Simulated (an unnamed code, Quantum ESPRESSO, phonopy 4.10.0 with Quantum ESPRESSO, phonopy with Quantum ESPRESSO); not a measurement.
## Sn (I4_1/amd): what a setting does to phonons from forces

Wanted: convergence of finite-displacement phonons of Sn (I4_1/amd).

Main program and level: Quantum ESPRESSO 7.5; DFT LDA, scalar-relativistic, plane waves, PseudoDojo norm-conserving pseudopotentials (first level).

## Step 1: Set-up

The structure is tetragonal, space group I4_1/amd (No. 141). Conventional cell: a = 5.880 Å, b = 5.880 Å, c = 3.199 Å, α = 90.00°, β = 90.00°, γ = 90.00°. Nearest to Sn lie 6 Sn at 3.05 to 3.20 Å.

## Step 2: A first look

A cheap run with smearing and empty bands tells whether the crystal has a gap, which sets the smearing width and the k meshes later on.

This step: DFT LDA, scalar-relativistic, plane waves, PAW; PAW set soft_1 (unnamed code).

input.yaml reads:

```yaml
crystal:
  lattice:
    - [-2.9401404553, 2.9401404553, 1.5993019889]
    - [2.9401404553, -2.9401404553, 1.5993019889]
    - [2.9401404553, 2.9401404553, -1.5993019889]
  atoms:
    - { symbol: Sn, position: [0.75, 0.25, 0.5] }
    - { symbol: Sn, position: [0.0, 0.0, 0.0] }
kpoints:
  mp_grid: { grid: [6, 6, 6] }
hamiltonian:
  xc: lda
  pseudopotentials: { kind: paw, paw: { folder: soft_1 }, xc_functional: pbe }
scf:
  occupations: { method: gaussian, width: 0.1 }
output:
  forces: true
  stress: true
  eigenvalues: true
```

On the command line:

```console
$ dft run input.yaml --threads 4 --pin off --max-ram 9216MiB --backend cpu --events-out ev --progress --plain --runs-dir out
```

Numbers of over 12 decimals in the logs are rounded to 6 here.

Output:

```text
Engine: dft, aarch64-unknown-linux-gnu
Pseudopotentials: kind: paw
Pseudopotential: Sn, paw, valence charge 14, recommended cutoff 420 eV (normal), soft_1/Sn.paw
Functional definition: SPW92
  exchange = slater_x
  correlation = pw_c
Crystal: 2 atoms, lattice volume = 55.300 Å³
Basis set: ecut = 420 eV, 1109 PW (Γ)
Bands: 18, of which v1, the nominal top of the filled ones, is band 14 counted from 1 (13 counted from 0)
Symmetry: 16 space group operations
Space group: I41/amd (ITA 141), of the structure as read, at distance tolerance 3.8e-5 Å
k-points: 30 of 216
Non-local potential: Sn, projectors of the file, l = 0: 2, l = 1: 2, l = 2: 2, l = 3: 1
PAW form: soft (Blöchl's): semilocal exchange-correlation on the pseudo side does not see the compensation charge
PAW frozen core: Sn, regenerated for the run's functional, and the local potential with it (the file was generated under x = pbe(κ = 0.804, μ = 0.219515), c = pbe(β = 0.066725))
[...]
E_ewald      = -2667.740604
  E_core_change = 0.849782  (= ΣΔE_core)
  E_smearing   = -0.007263  (= −TS)
  E_closure    = 0.000000  (closes the sum)
  Σ components = -11759.148587   (vs F -11759.148587, Δ=0.00e0)
--- Forces (eV/Å), atoms counted from 1 ---
  atom   1  Sn    -0.00000000     0.00000000     0.00000000
  atom   2  Sn    -0.00000000     0.00000000     0.00000000
  max |Σ_I F_I| component: 2.78e-17 eV/Å
--- Stress (GPa, compression-positive) ---
       -2.480294       0.000000       0.000000
        0.000000      -2.480294       0.000000
        0.000000      -0.000000      -3.676339
  P = ⅓ Tr σ = -2.8790 GPa (-28.790 kbar)
--- Band table (eV; the first three rows and the last of 30) ---
  k-point 0: bands = [... 10 lower, -0.8511, 6.3282, 8.2569, 8.2569, 13.2900, 16.2256, 16.2256, 16.8260]
  k-point 1: bands = [... 10 lower, -0.6060, 4.9300, 8.5479, 9.2368, 14.3844, 14.6625, 15.0919, 16.6332]
  k-point 2: bands = [... 10 lower, 0.1278, 2.9875, 9.4035, 10.3994, 12.5818, 13.2731, 16.2135, 16.3209]
  k-point 29: bands = [... 10 lower, 2.5932, 2.5932, 5.5153, 5.5153, 15.1527, 15.1527, 19.2284, 19.2284]
[key lines of the parts left out:]
SCF converged after 7 iterations
Free energy (F): -11759.148587 eV
Fermi energy:    10.297840 eV
```

Wall time 0.65 s (4 threads of Arm Neoverse V1, shared host); peak memory 0.29 GiB.

Worked out from the results:

```yaml
pressure: -2.879 GPa
volume_per_atom: 27.65 Å³
gap_on_the_k_mesh: 0 eV
```

No gap opens on this mesh, so smearing is kept; the start stands at -2.9 GPa.

## Step 3: The level's own cell, Quantum ESPRESSO LDA

A level has its own equilibrium cell, which is sought here. Plane waves with PseudoDojo NC potentials: the basis doesn't move with the atoms and converges with the cutoff.

This step: DFT LDA, scalar-relativistic, plane waves, PseudoDojo norm-conserving pseudopotentials (Quantum ESPRESSO 7.5).

relax.py reads:

```python
import os
import numpy as np
from ase.io import read, write
from ase.calculators.espresso import Espresso, EspressoProfile
from ase.constraints import FixSymmetry
from ase.optimize import BFGS
from ase.filters import FrechetCellFilter

def calculator(label):
    return Espresso(profile=EspressoProfile(command='mpirun -n 4 pw.x -nk 4', pseudo_dir=os.path.abspath('pseudo')), directory=label,
                    pseudopotentials={'Sn': 'Sn.upf'}, kpts=(14, 14, 14),
                    input_data=dict(ecutwfc=75.0, ecutrho=300.0, occupations='smearing', smearing='fd', degauss=0.00735, conv_thr=1e-10,
                                    mixing_beta=0.7, electron_maxstep=200, tprnfor=True, tstress=True))

atoms = read('POSCAR')
atoms.set_constraint(FixSymmetry(atoms, symprec=1e-3))
atoms.calc = calculator('relax')
opt = BFGS(FrechetCellFilter(atoms), trajectory='relax.traj')
if not opt.run(fmax=0.002, steps=80):
    raise RuntimeError('relaxation not converged')
print('cell', atoms.cell.cellpar().round(4), 'volume per atom', round(atoms.get_volume() / len(atoms), 4))
```

POSCAR reads:

```
Sn
 1.0000000000000000
    -2.9401404552999999    2.9401404552999999    1.5993019889000000
     2.9401404552999999   -2.9401404552999999    1.5993019889000000
     2.9401404552999999    2.9401404552999999   -1.5993019889000000
 Sn 
   2
Direct
  0.7500000000000000  0.2500000000000001  0.5000000000000000
 -0.0000000000000000  0.0000000000000000  0.0000000000000000
```

On the command line:

```console
$ python relax.py
```

Output:

```text

```

The run was cut off at its time limit.

No relaxed cell came of it, so the runs below take the starting cell.

## Step 4: Forces on displaced atoms, k mesh 5×5×5

At the zone centre all cells move alike, so single atoms of the unit cell are moved, by 0.02 Å along the few directions that symmetry leaves unlike. No relaxation ended before, so this is the starting cell.

forces.py reads:

```python
import os
import numpy as np
from ase.io import read, write
from ase.calculators.espresso import Espresso, EspressoProfile
from glob import glob

def calculator(label):
    return Espresso(profile=EspressoProfile(command='mpirun -n 4 pw.x -nk 4', pseudo_dir=os.path.abspath('pseudo')), directory=label,
                    pseudopotentials={'Sn': 'Sn.upf'}, kpts=(5, 5, 5),
                    input_data=dict(ecutwfc=64.0, ecutrho=256.0, occupations='smearing', smearing='fd', degauss=0.00735, conv_thr=1e-10,
                                    mixing_beta=0.7, electron_maxstep=200, tprnfor=True, tstress=False))

forces = []
for name in sorted(glob('POSCAR-*')):
    atoms = read(name, format='vasp')
    atoms.calc = calculator(name.replace('POSCAR', 'disp'))
    forces.append(atoms.get_forces())
    print(name, 'energy', round(atoms.get_potential_energy(), 6), 'eV  largest force', round(float(abs(forces[-1]).max()), 5), 'eV/A', flush=True)
np.save('forces.npy', np.array(forces))
```

POSCAR is that of step 3.

displace.py reads:

```python
import phonopy
from phonopy.interface.calculator import read_crystal_structure, write_supercells_with_displacements

cell, info = read_crystal_structure('POSCAR', interface_mode='vasp')
ph = phonopy.Phonopy(cell, supercell_matrix=[1, 1, 1], primitive_matrix='P')
ph.generate_displacements(distance=0.02)
write_supercells_with_displacements('vasp', ph.supercell, ph.supercells_with_displacements)
ph.save('phonopy_disp.yaml')
print(len(ph.supercells_with_displacements), 'displaced supercells of', len(ph.supercell), 'atoms')
```

On the command line:

```console
$ python displace.py
$ python forces.py
```

Output:

```text
POSCAR-001 energy -4276.483047 eV  largest force 0.03538 eV/A
```

Hardware: 4 MPI ranks.

The largest force component is 0.035 eV/Å.

## Step 5: Force constants by phonopy, k mesh 5×5×5

Forces over shifts give the constants, symmetry fills in the rest, and the drift of the forces is removed so that the acoustic modes vanish at Γ.

phonons.py reads:

```python
import numpy as np
import phonopy

ph = phonopy.load('phonopy_disp.yaml', produce_fc=False, is_nac=False)
f = np.load('forces.npy')
ph.forces = f - f.mean(axis=1, keepdims=True)
ph.produce_force_constants()
ph.symmetrize_force_constants()
ph.run_qpoints([[0, 0, 0]])
print('THz', np.round(ph.qpoints.frequencies[0], 3))
ph.set_irreps([0, 0, 0], degeneracy_tolerance=0.05)
ph.show_irreps()
```

On the command line:

```console
$ python phonons.py
```

Output:

```text
THz [-0.     0.     0.     1.56   3.299  3.299]

-------------------------------
  Irreducible representations
-------------------------------
q-point: [0. 0. 0.]
Point group: 4/mmm
Point group at q-point: 4/mmm

Original rotation matrices:

     1         2         3         4         5         6
 --------  --------  --------  --------  --------  --------
  1  0  0   0  1  0   0  1 -1   1  0 -1  -1  0  0   0 -1  0
  0  1  0   0  1 -1   1  0 -1   1  0  0  -1  0  1  -1  0  0
  0  0  1  -1  1  0   0  0 -1   1 -1  0  -1  1  0   0  0 -1

     7         8         9        10        11        12
 --------  --------  --------  --------  --------  --------
  0 -1  1  -1  0  1  -1  0  0   0 -1  0   0 -1  1  -1  0  1
  0 -1  0   0 -1  1   0 -1  0   0 -1  1  -1  0  1  -1  0  0
  1 -1  0   0  0  1   0  0 -1   1 -1  0   0  0  1  -1  1  0

    13        14        15        16
 --------  --------  --------  --------
  1  0  0   0  1  0   0  1 -1   1  0 -1
  1  0 -1   1  0  0   0  1  0   0  1 -1
  1 -1  0   0  0  1  -1  1  0   0  0 -1

Transformation matrix:

-0.500  0.500  0.500
 0.500 -0.500  0.500
 0.500  0.500 -0.500

Rotation matrices after transformation matrix:

     E        C4        C2        C4        C2'      C2''
 --------  --------  --------  --------  --------  --------
  1  0  0   0 -1  0  -1  0  0   0  1  0   1  0  0   0 -1  0
  0  1  0   1  0  0   0 -1  0  -1  0  0   0 -1  0  -1  0  0
  0  0  1   0  0  1   0  0  1   0  0  1   0  0 -1   0  0 -1

    C2'      C2''        i        S4        sgh       S4
 --------  --------  --------  --------  --------  --------
 -1  0  0   0  1  0  -1  0  0   0  1  0   1  0  0   0 -1  0
  0  1  0   1  0  0   0 -1  0  -1  0  0   0  1  0   1  0  0
  0  0 -1   0  0 -1   0  0 -1   0  0 -1   0  0 -1   0  0 -1

    sgv       sgd       sgv       sgd
 --------  --------  --------  --------
 -1  0  0   0  1  0   1  0  0   0 -1  0
  0  1  0   1  0  0   0 -1  0  -1  0  0
  0  0  1   0  0  1   0  0  1   0  0  1

Character table:

  1 (   0.000): Not found. Try adjusting tolerance value in IRREPS.
    ( 3,   0.0) ( 1,   0.0) ( 1, 180.0) ( 1,   0.0) ( 1, 180.0) ( 1, 180.0)
    ( 1, 180.0) ( 1, 180.0) ( 3, 180.0) ( 1, 180.0) ( 1,   0.0) ( 1, 180.0)
    ( 1,   0.0) ( 1,   0.0) ( 1,   0.0) ( 1,   0.0)

  4 (   1.560): B1g
    ( 1,   0.0) ( 1, 180.0) ( 1,   0.0) ( 1, 180.0) ( 1,   0.0) ( 1, 180.0)
    ( 1,   0.0) ( 1, 180.0) ( 1,   0.0) ( 1, 180.0) ( 1,   0.0) ( 1, 180.0)
    ( 1,   0.0) ( 1, 180.0) ( 1,   0.0) ( 1, 180.0)

  5 (   3.299): Eg
    ( 2,   0.0) ( 0,   0.0) ( 2, 180.0) ( 0,   0.0) ( 0,   0.0) ( 0,   0.0)
    ( 0,   0.0) ( 0,   0.0) ( 2,   0.0) ( 0,   0.0) ( 2, 180.0) ( 0,   0.0)
    ( 0,   0.0) ( 0,   0.0) ( 0,   0.0) ( 0,   0.0)
```

Numbers from this step:

| Quantity | Value |
| --- | --- |
| highest optical zone-centre mode (no LO-TO term) | 110.0 cm⁻¹ |
| lowest optical zone-centre mode | 52.05 cm⁻¹ |

No LO-TO term; unit eigenvectors of the mass-weighted matrix. Modes at Γ:

```
mode  frequency (cm⁻¹)
   1               0.0
   2               0.0
   3               0.0
   4              52.0
   5             110.0
   6             110.0
```

Displacements in mode 4 (52.0 cm⁻¹), the largest set to 1:
```
Sn1  0.00  0.00  1.00
Sn2  0.00  0.00 -1.00
```

Displacements in mode 6 (110.0 cm⁻¹), the largest set to 1:
```
Sn1  0.00  1.00  0.00
Sn2  0.00 -1.00  0.00
```

The lowest optical mode at Γ lies at 52 cm⁻¹.

## Step 6: Displaced cells, k mesh 7×7×7

Forces are sums over the zone, so the k mesh is scanned at a fixed cell. No relaxation ended before, so this is the starting cell.

forces.py: that of step 4 with these lines changed.

```diff
@@ -8,3 +8,3 @@
     return Espresso(profile=EspressoProfile(command='mpirun -n 4 pw.x -nk 4', pseudo_dir=os.path.abspath('pseudo')), directory=label,
-                    pseudopotentials={'Sn': 'Sn.upf'}, kpts=(5, 5, 5),
+                    pseudopotentials={'Sn': 'Sn.upf'}, kpts=(7, 7, 7),
                     input_data=dict(ecutwfc=64.0, ecutrho=256.0, occupations='smearing', smearing='fd', degauss=0.00735, conv_thr=1e-10,
```

POSCAR is that of step 4.

displace.py is that of step 4.

On the command line:

```console
$ python displace.py
$ python forces.py
```

Output:

```text
POSCAR-001 energy -4276.493291 eV  largest force 0.03719 eV/A
```

Hardware: 4 MPI ranks.

The largest force component is 0.037 eV/Å.

## Step 7: Force constants by phonopy, k mesh 7×7×7

phonons.py is that of step 5.

On the command line:

```console
$ python phonons.py
```

Output:

```text
THz [-0.    -0.     0.     1.024  3.382  3.382]

-------------------------------
  Irreducible representations
-------------------------------
q-point: [0. 0. 0.]
Point group: 4/mmm
Point group at q-point: 4/mmm

Original rotation matrices:

     1         2         3         4         5         6
 --------  --------  --------  --------  --------  --------
  1  0  0   0  1  0   0  1 -1   1  0 -1  -1  0  0   0 -1  0
  0  1  0   0  1 -1   1  0 -1   1  0  0  -1  0  1  -1  0  0
  0  0  1  -1  1  0   0  0 -1   1 -1  0  -1  1  0   0  0 -1

     7         8         9        10        11        12
 --------  --------  --------  --------  --------  --------
[...]
13        14        15        16
 --------  --------  --------  --------
  1  0  0   0  1  0   0  1 -1   1  0 -1
  1  0 -1   1  0  0   0  1  0   0  1 -1
  1 -1  0   0  0  1  -1  1  0   0  0 -1

Transformation matrix:

-0.500  0.500  0.500
 0.500 -0.500  0.500
 0.500  0.500 -0.500

Rotation matrices after transformation matrix:

     E        C4        C2        C4        C2'      C2''
 --------  --------  --------  --------  --------  --------
[...]
C2'      C2''        i        S4        sgh       S4
 --------  --------  --------  --------  --------  --------
[...]
0  1  0   1  0  0   0 -1  0  -1  0  0   0  1  0   1  0  0
  0  0 -1   0  0 -1   0  0 -1   0  0 -1   0  0 -1   0  0 -1

    sgv       sgd       sgv       sgd
 --------  --------  --------  --------
 -1  0  0   0  1  0   1  0  0   0 -1  0
  0  1  0   1  0  0   0 -1  0  -1  0  0
  0  0  1   0  0  1   0  0  1   0  0  1

Character table:

  1 (  -0.000): Not found. Try adjusting tolerance value in IRREPS.
    ( 3,   0.0) ( 1,   0.0) ( 1, 180.0) ( 1,   0.0) ( 1, 180.0) ( 1, 180.0)
    ( 1, 180.0) ( 1, 180.0) ( 3, 180.0) ( 1, 180.0) ( 1,   0.0) ( 1, 180.0)
    ( 1,   0.0) ( 1,   0.0) ( 1,   0.0) ( 1,   0.0)

  4 (   1.024): B1g
    ( 1,   0.0) ( 1, 180.0) ( 1,   0.0) ( 1, 180.0) ( 1,   0.0) ( 1, 180.0)
    ( 1,   0.0) ( 1, 180.0) ( 1,   0.0) ( 1, 180.0) ( 1,   0.0) ( 1, 180.0)
    ( 1,   0.0) ( 1, 180.0) ( 1,   0.0) ( 1, 180.0)

  5 (   3.382): Eg
    ( 2,   0.0) ( 0,   0.0) ( 2, 180.0) ( 0,   0.0) ( 0,   0.0) ( 0,   0.0)
    ( 0,   0.0) ( 0,   0.0) ( 2,   0.0) ( 0,   0.0) ( 2, 180.0) ( 0,   0.0)
    ( 0,   0.0) ( 0,   0.0) ( 0,   0.0) ( 0,   0.0)
```

The highest optical mode goes from 110.0 cm⁻¹ in the first run to 112.8 cm⁻¹ in the same cell.

## Step 8: Side by side: Quantum ESPRESSO LDA PseudoDojo 64, k 5x5x5 and Quantum ESPRESSO LDA PseudoDojo 64, k 7x7x7

Modes are matched by rank at each shared wavevector, so modes of unlike symmetry can be paired where their order differs.

Worked out from the results:

| Item | Value |
| --- | --- |
| root-mean-square difference | 10.58 cm⁻¹ |
| largest difference | 17.89 cm⁻¹ |

Mode numbers are those of the first run; the acoustic modes at Γ are left out. Frequencies side by side, by row:

```
q (reciprocal lattice)  mode  Quantum ESPRESSO LDA PseudoDojo 64, k 5x5x5 (cm⁻¹)  Quantum ESPRESSO LDA PseudoDojo 64, k 7x7x7 (cm⁻¹)
                 0 0 0     4                                               52.05                                               34.16
                 0 0 0     5                                                 110                                               112.8
                 0 0 0     6                                                 110                                               112.8
```

The largest difference on the solved modes is 17.9 cm⁻¹, 16 % of the first level's highest frequency, between 52 and 34 cm⁻¹ as paired by rank.

## Step 9: Forces on displaced atoms, k mesh 10×10×10

No relaxation ended before, so this is the starting cell.

forces.py: that of step 6 with these lines changed.

```diff
@@ -8,3 +8,3 @@
     return Espresso(profile=EspressoProfile(command='mpirun -n 4 pw.x -nk 4', pseudo_dir=os.path.abspath('pseudo')), directory=label,
-                    pseudopotentials={'Sn': 'Sn.upf'}, kpts=(7, 7, 7),
+                    pseudopotentials={'Sn': 'Sn.upf'}, kpts=(10, 10, 10),
                     input_data=dict(ecutwfc=64.0, ecutrho=256.0, occupations='smearing', smearing='fd', degauss=0.00735, conv_thr=1e-10,
```

POSCAR is that of step 6.

displace.py is that of step 6.

On the command line:

```console
$ python displace.py
$ python forces.py
```

Output:

```text
POSCAR-001 energy -4276.46563 eV  largest force 0.04078 eV/A
```

The largest force component is 0.041 eV/Å.

## Step 10: Force constants by phonopy, k mesh 10×10×10

phonons.py is that of step 7.

On the command line:

```console
$ python phonons.py
```

Output:

```text
THz [0.    0.    0.    1.319 3.543 3.543]

-------------------------------
  Irreducible representations
-------------------------------
q-point: [0. 0. 0.]
Point group: 4/mmm
Point group at q-point: 4/mmm

Original rotation matrices:

     1         2         3         4         5         6
 --------  --------  --------  --------  --------  --------
  1  0  0   0  1  0   0  1 -1   1  0 -1  -1  0  0   0 -1  0
  0  1  0   0  1 -1   1  0 -1   1  0  0  -1  0  1  -1  0  0
  0  0  1  -1  1  0   0  0 -1   1 -1  0  -1  1  0   0  0 -1

     7         8         9        10        11        12
 --------  --------  --------  --------  --------  --------
[...]
13        14        15        16
 --------  --------  --------  --------
  1  0  0   0  1  0   0  1 -1   1  0 -1
  1  0 -1   1  0  0   0  1  0   0  1 -1
  1 -1  0   0  0  1  -1  1  0   0  0 -1

Transformation matrix:

-0.500  0.500  0.500
 0.500 -0.500  0.500
 0.500  0.500 -0.500

Rotation matrices after transformation matrix:

     E        C4        C2        C4        C2'      C2''
 --------  --------  --------  --------  --------  --------
[...]
C2'      C2''        i        S4        sgh       S4
 --------  --------  --------  --------  --------  --------
[...]
0  1  0   1  0  0   0 -1  0  -1  0  0   0  1  0   1  0  0
  0  0 -1   0  0 -1   0  0 -1   0  0 -1   0  0 -1   0  0 -1

    sgv       sgd       sgv       sgd
 --------  --------  --------  --------
 -1  0  0   0  1  0   1  0  0   0 -1  0
  0  1  0   1  0  0   0 -1  0  -1  0  0
  0  0  1   0  0  1   0  0  1   0  0  1

Character table:

  1 (  -0.000): Not found. Try adjusting tolerance value in IRREPS.
    ( 3,   0.0) ( 1,   0.0) ( 1, 180.0) ( 1,   0.0) ( 1, 180.0) ( 1, 180.0)
    ( 1, 180.0) ( 1, 180.0) ( 3, 180.0) ( 1, 180.0) ( 1,   0.0) ( 1, 180.0)
    ( 1,   0.0) ( 1,   0.0) ( 1,   0.0) ( 1,   0.0)

  4 (   1.319): B1g
    ( 1,   0.0) ( 1, 180.0) ( 1,   0.0) ( 1, 180.0) ( 1,   0.0) ( 1, 180.0)
    ( 1,   0.0) ( 1, 180.0) ( 1,   0.0) ( 1, 180.0) ( 1,   0.0) ( 1, 180.0)
    ( 1,   0.0) ( 1, 180.0) ( 1,   0.0) ( 1, 180.0)

  5 (   3.543): Eg
    ( 2,   0.0) ( 0,   0.0) ( 2, 180.0) ( 0,   0.0) ( 0,   0.0) ( 0,   0.0)
    ( 0,   0.0) ( 0,   0.0) ( 2,   0.0) ( 0,   0.0) ( 2, 180.0) ( 0,   0.0)
    ( 0,   0.0) ( 0,   0.0) ( 0,   0.0) ( 0,   0.0)
```

The highest optical mode goes from 110 cm⁻¹ in the first run to 118 cm⁻¹ in the same cell.

## Step 11: Side by side: Quantum ESPRESSO LDA PseudoDojo 64, k 5x5x5 and Quantum ESPRESSO LDA PseudoDojo 64, k 10x10x10

Modes are paired by rank here, not by symmetry.

Numbers from this step:

| Item | Value |
| --- | --- |
| root-mean-square difference | 8.11 cm⁻¹ |
| largest difference | 8.14 cm⁻¹ |

Mode numbers are those of the first run; the acoustic modes at Γ are left out. Frequencies side by side, by row:

```
q (reciprocal lattice)  mode  Quantum ESPRESSO LDA PseudoDojo 64, k 5x5x5 (cm⁻¹)  Quantum ESPRESSO LDA PseudoDojo 64, k 10x10x10 (cm⁻¹)
                 0 0 0     4                                               52.05                                                  43.99
                 0 0 0     5                                                 110                                                  118.2
                 0 0 0     6                                                 110                                                  118.2
```

The largest difference on the solved modes is 8.1 cm⁻¹, 7.4 % of the first level's highest frequency, between 110 and 118 cm⁻¹ as paired by rank.

(Part 1 of 2 ends here.)

[Host names and launcher messages were left out of these logs when they were recorded.]

[Logs are printed without paths, hosts, clocks, repeated set-up lines and the standing remarks that a program may print on its own settings, such as how far it seeks lower states.]

[Hosts, paths, dates, database ids (printed as entryN), source tags and the programs' standing remarks are cut or masked in the printed files.]
